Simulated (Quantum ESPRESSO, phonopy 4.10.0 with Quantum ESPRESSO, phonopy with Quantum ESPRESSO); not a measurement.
**ThGa2 (P6/mmm): zone-centre modes from displaced atoms**

Is this structure of ThGa2 (P6/mmm) stable at the zone centre?

Main program and level: Quantum ESPRESSO 7.5; DFT LDA, scalar-relativistic, plane waves, norm-conserving (PseudoDojo; actinides from the unnamed code's generator) pseudopotentials.

### 1. The structure

Symmetry: P6/mmm, No. 191, hexagonal system. The conventional cell has a = 4.249 Å, b = 4.249 Å, c = 4.253 Å, α = 90.00°, β = 90.00°, γ = 120.00°. Nearest to Th lie 12 Ga at 3.25 Å. Nearest to Ga lie 3 Ga at 2.45 Å and 6 Th at 3.25 Å. Farther neighbours are not listed.

### 2. Forces on displaced atoms, Quantum ESPRESSO LDA

At the zone centre all cells move alike, so single atoms of the unit cell are moved, by 0.02 Å along the few directions that symmetry leaves unlike. Plane waves with NC (PseudoDojo; actinides from the unnamed code's generator) potentials: the basis doesn't move with the atoms and converges with the cutoff.

forces.py

```python
import os
import numpy as np
from ase.io import read, write
from ase.calculators.espresso import Espresso, EspressoProfile
from glob import glob

def calculator(label):
    return Espresso(profile=EspressoProfile(command='mpirun -n 4 pw.x -nk 4', pseudo_dir=os.path.abspath('pseudo')), directory=label,
                    pseudopotentials={'Th': 'Th.upf', 'Ga': 'Ga.upf'}, kpts=(12, 12, 10),
                    input_data=dict(ecutwfc=122.0, ecutrho=488.0, occupations='smearing', smearing='mv', degauss=0.01, conv_thr=1e-10,
                                    mixing_beta=0.7, electron_maxstep=200, tprnfor=True, tstress=False))

forces = []
for name in sorted(glob('POSCAR-*')):
    atoms = read(name, format='vasp')
    atoms.calc = calculator(name.replace('POSCAR', 'disp'))
    forces.append(atoms.get_forces())
    print(name, 'energy', round(atoms.get_potential_energy(), 6), 'eV  largest force', round(float(abs(forces[-1]).max()), 5), 'eV/A', flush=True)
np.save('forces.npy', np.array(forces))
```

POSCAR

```
Th Ga
 1.0000000000000000
     4.2489999999999997    0.0000000000000000    0.0000000000000000
    -2.1244999999999998    3.6797419400000000    0.0000000000000000
     0.0000000000000000    0.0000000000000000    4.2530000000000001
 Th  Ga 
   1   2
Direct
  0.0000000000000000  0.0000000000000000  0.0000000000000000
  0.3333333300000000  0.6666666700000000  0.5000000000000000
  0.6666666700000001  0.3333333300000000  0.5000000000000000
```

displace.py

```python
import phonopy
from phonopy.interface.calculator import read_crystal_structure, write_supercells_with_displacements

cell, info = read_crystal_structure('POSCAR', interface_mode='vasp')
ph = phonopy.Phonopy(cell, supercell_matrix=[1, 1, 1], primitive_matrix='P')
ph.generate_displacements(distance=0.02)
write_supercells_with_displacements('vasp', ph.supercell, ph.supercells_with_displacements)
ph.save('phonopy_disp.yaml')
print(len(ph.supercells_with_displacements), 'displaced supercells of', len(ph.supercell), 'atoms')
```

Command:

```sh
$ python displace.py
$ python forces.py
```

The log of the run:

```text
POSCAR-001 energy -15963.449866 eV  largest force 0.08117 eV/A
POSCAR-002 energy -15963.449868 eV  largest force 0.12952 eV/A
```

It took 45 min on 4 MPI ranks of Arm Neoverse V1, shared host; 3 h of CPU time.

The largest force components lie between 0.081 and 0.13 eV/Å.

### 3. Force constants by phonopy, Quantum ESPRESSO LDA

Forces over shifts give the constants, symmetry fills in the rest, and the drift of the forces is removed so that the acoustic modes vanish at Γ.

phonons.py

```python
import numpy as np
import phonopy

ph = phonopy.load('phonopy_disp.yaml', produce_fc=False, is_nac=False)
f = np.load('forces.npy')
ph.forces = f - f.mean(axis=1, keepdims=True)
ph.produce_force_constants()
ph.symmetrize_force_constants()
ph.run_qpoints([[0, 0, 0]])
print('THz', np.round(ph.qpoints.frequencies[0], 3))
ph.set_irreps([0, 0, 0], degeneracy_tolerance=0.05)
ph.show_irreps()
```

Command:

```sh
$ python phonons.py
```

The log of the run:

```text
THz [-0.236 -0.     0.     0.     3.697  3.697  4.012  7.463  7.463]

-------------------------------
  Irreducible representations
-------------------------------
q-point: [0. 0. 0.]
Point group: 6/mmm
Point group at q-point: 6/mmm

Original rotation matrices:

     1         2         3         4         5         6
 --------  --------  --------  --------  --------  --------
  1  0  0  -1  0  0   1 -1  0  -1  1  0   0 -1  0   0  1  0
  0  1  0   0 -1  0   1  0  0  -1  0  0   1 -1  0  -1  1  0
  0  0  1   0  0 -1   0  0  1   0  0 -1   0  0  1   0  0 -1

     7         8         9        10        11        12
 --------  --------  --------  --------  --------  --------
 -1  0  0   1  0  0  -1  1  0   1 -1  0   0  1  0   0 -1  0
  0 -1  0   0  1  0  -1  0  0   1  0  0  -1  1  0   1 -1  0
  0  0  1   0  0 -1   0  0  1   0  0 -1   0  0  1   0  0 -1

    13        14        15        16        17        18
 --------  --------  --------  --------  --------  --------
  0 -1  0   0  1  0  -1  0  0   1  0  0  -1  1  0   1 -1  0
 -1  0  0   1  0  0  -1  1  0   1 -1  0   0  1  0   0 -1  0
  0  0 -1   0  0  1   0  0 -1   0  0  1   0  0 -1   0  0  1

    19        20        21        22        23        24
 --------  --------  --------  --------  --------  --------
  0  1  0   0 -1  0   1  0  0  -1  0  0   1 -1  0  -1  1  0
  1  0  0  -1  0  0   1 -1  0  -1  1  0   0 -1  0   0  1  0
  0  0 -1   0  0  1   0  0 -1   0  0  1   0  0 -1   0  0  1

Transformation matrix:

 1.000  0.000  0.000
 0.000  1.000  0.000
 0.000  0.000  1.000

Rotation matrices after transformation matrix:

     E         i        C6        S3        C3        S6
 --------  --------  --------  --------  --------  --------
  1  0  0  -1  0  0   1 -1  0  -1  1  0   0 -1  0   0  1  0
  0  1  0   0 -1  0   1  0  0  -1  0  0   1 -1  0  -1  1  0
  0  0  1   0  0 -1   0  0  1   0  0 -1   0  0  1   0  0 -1

    C2        sgh       C3        S6        C6        S3
 --------  --------  --------  --------  --------  --------
 -1  0  0   1  0  0  -1  1  0   1 -1  0   0  1  0   0 -1  0
  0 -1  0   0  1  0  -1  0  0   1  0  0  -1  1  0   1 -1  0
  0  0  1   0  0 -1   0  0  1   0  0 -1   0  0  1   0  0 -1

   C2''       sgv       C2'       sgd      C2''       sgv
 --------  --------  --------  --------  --------  --------
  0 -1  0   0  1  0  -1  0  0   1  0  0  -1  1  0   1 -1  0
 -1  0  0   1  0  0  -1  1  0   1 -1  0   0  1  0   0 -1  0
  0  0 -1   0  0  1   0  0 -1   0  0  1   0  0 -1   0  0  1

    C2'       sgd      C2''       sgv       C2'       sgd
 --------  --------  --------  --------  --------  --------
  0  1  0   0 -1  0   1  0  0  -1  0  0   1 -1  0  -1  1  0
  1  0  0  -1  0  0   1 -1  0  -1  1  0   0 -1  0   0  1  0
  0  0 -1   0  0  1   0  0 -1   0  0  1   0  0 -1   0  0  1

Character table:

  1 (  -0.236): B1g
    ( 1,   0.0) ( 1,   0.0) ( 1, 180.0) ( 1, 180.0) ( 1,   0.0) ( 1,   0.0)
    ( 1, 180.0) ( 1, 180.0) ( 1,   0.0) ( 1,   0.0) ( 1, 180.0) ( 1, 180.0)
    ( 1, 180.0) ( 1, 180.0) ( 1,   0.0) ( 1,   0.0) ( 1, 180.0) ( 1, 180.0)
    ( 1,   0.0) ( 1,   0.0) ( 1, 180.0) ( 1, 180.0) ( 1,   0.0) ( 1,   0.0)

  2 (  -0.000): Not found. Try adjusting tolerance value in IRREPS.
    ( 3,   0.0) ( 3, 180.0) ( 2,   0.0) ( 2, 180.0) ( 0,   0.0) ( 0,   0.0)
    ( 1, 180.0) ( 1,   0.0) ( 0,   0.0) ( 0,   0.0) ( 2,   0.0) ( 2, 180.0)
    ( 1, 180.0) ( 1,   0.0) ( 1, 180.0) ( 1,   0.0) ( 1, 180.0) ( 1,   0.0)
    ( 1, 180.0) ( 1,   0.0) ( 1, 180.0) ( 1,   0.0) ( 1, 180.0) ( 1,   0.0)

  5 (   3.697): E1u
    ( 2,   0.0) ( 2, 180.0) ( 1,   0.0) ( 1, 180.0) ( 1, 180.0) ( 1,   0.0)
    ( 2, 180.0) ( 2,   0.0) ( 1, 180.0) ( 1,   0.0) ( 1,   0.0) ( 1, 180.0)
    ( 0,   0.0) ( 0,   0.0) ( 0,   0.0) ( 0,   0.0) ( 0,   0.0) ( 0,   0.0)
    ( 0,   0.0) ( 0,   0.0) ( 0,   0.0) ( 0,   0.0) ( 0,   0.0) ( 0,   0.0)

  7 (   4.012): A2u
    ( 1,   0.0) ( 1, 180.0) ( 1,   0.0) ( 1, 180.0) ( 1,   0.0) ( 1, 180.0)
    ( 1,   0.0) ( 1, 180.0) ( 1,   0.0) ( 1, 180.0) ( 1,   0.0) ( 1, 180.0)
    ( 1, 180.0) ( 1,   0.0) ( 1, 180.0) ( 1,   0.0) ( 1, 180.0) ( 1,   0.0)
    ( 1, 180.0) ( 1,   0.0) ( 1, 180.0) ( 1,   0.0) ( 1, 180.0) ( 1,   0.0)

  8 (   7.463): E2g
    ( 2,   0.0) ( 2,   0.0) ( 1, 180.0) ( 1, 180.0) ( 1, 180.0) ( 1, 180.0)
    ( 2,   0.0) ( 2,   0.0) ( 1, 180.0) ( 1, 180.0) ( 1, 180.0) ( 1, 180.0)
    ( 0,   0.0) ( 0,   0.0) ( 0,   0.0) ( 0,   0.0) ( 0,   0.0) ( 0,   0.0)
    ( 0,   0.0) ( 0,   0.0) ( 0,   0.0) ( 0,   0.0) ( 0,   0.0) ( 0,   0.0)
```

Worked out from the results:

| Item | Value |
| --- | --- |
| highest optical zone-centre mode (no LO-TO term) | 248.9 cm⁻¹ |
| lowest optical zone-centre mode | -7.89 cm⁻¹ |

No LO-TO term; unit eigenvectors of the mass-weighted matrix. The modes at Γ (shares of kinetic energy by element, %) (negative means imaginary):

| mode | frequency (cm⁻¹) | Th % | Ga % |
| --- | --- | --- | --- |
| 1 | -7.9 | 0 | 100 |
| 2 | 0.0 | 62 | 38 |
| 3 | 0.0 | 62 | 38 |
| 4 | 0.0 | 62 | 38 |
| 5 | 123.3 | 38 | 62 |
| 6 | 123.3 | 38 | 62 |
| 7 | 133.8 | 38 | 62 |
| 8 | 248.9 | 0 | 100 |
| 9 | 248.9 | 0 | 100 |

Displacements in mode 6 (123.3 cm⁻¹), the largest set to 1:
```
Th1  0.00  0.60  0.00
Ga2  0.00 -1.00  0.00
Ga3  0.00 -1.00  0.00
```

Displacements in mode 9 (248.9 cm⁻¹), the largest set to 1:
```
Th1  0.00  0.00  0.00
Ga2 -0.01  1.00  0.00
Ga3  0.01 -1.00  0.00
```

The lowest optical mode at Γ lies at -8 cm⁻¹.

### 4. What came out

| Item | Value |
| --- | --- |
| highest optical zone-centre mode (no LO-TO term) (first level) | 248.9 cm⁻¹ |

What this shows: With Quantum ESPRESSO LDA the optical modes of ThGa2 at the zone centre run from 8i to 249 cm⁻¹, so one mode is marginal. These are harmonic frequencies in the cell as listed, which was not relaxed: anharmonic shifts and linewidths are left out, and soft modes can hang on that cell. Spin-orbit coupling is left out, which can matter for the heavy elements here. In a metal the frequencies hang on the k mesh and the smearing, most of all near Kohn anomalies.

[Host names and launcher messages were left out of these logs when they were recorded.]

[Logs are printed without paths, hosts, clocks, repeated set-up lines and the standing remarks that a program may print on its own settings, such as how far it seeks lower states.]

[Hosts, paths, dates, database ids (printed as entryN), source tags and the programs' standing remarks are cut or masked in the printed files.]
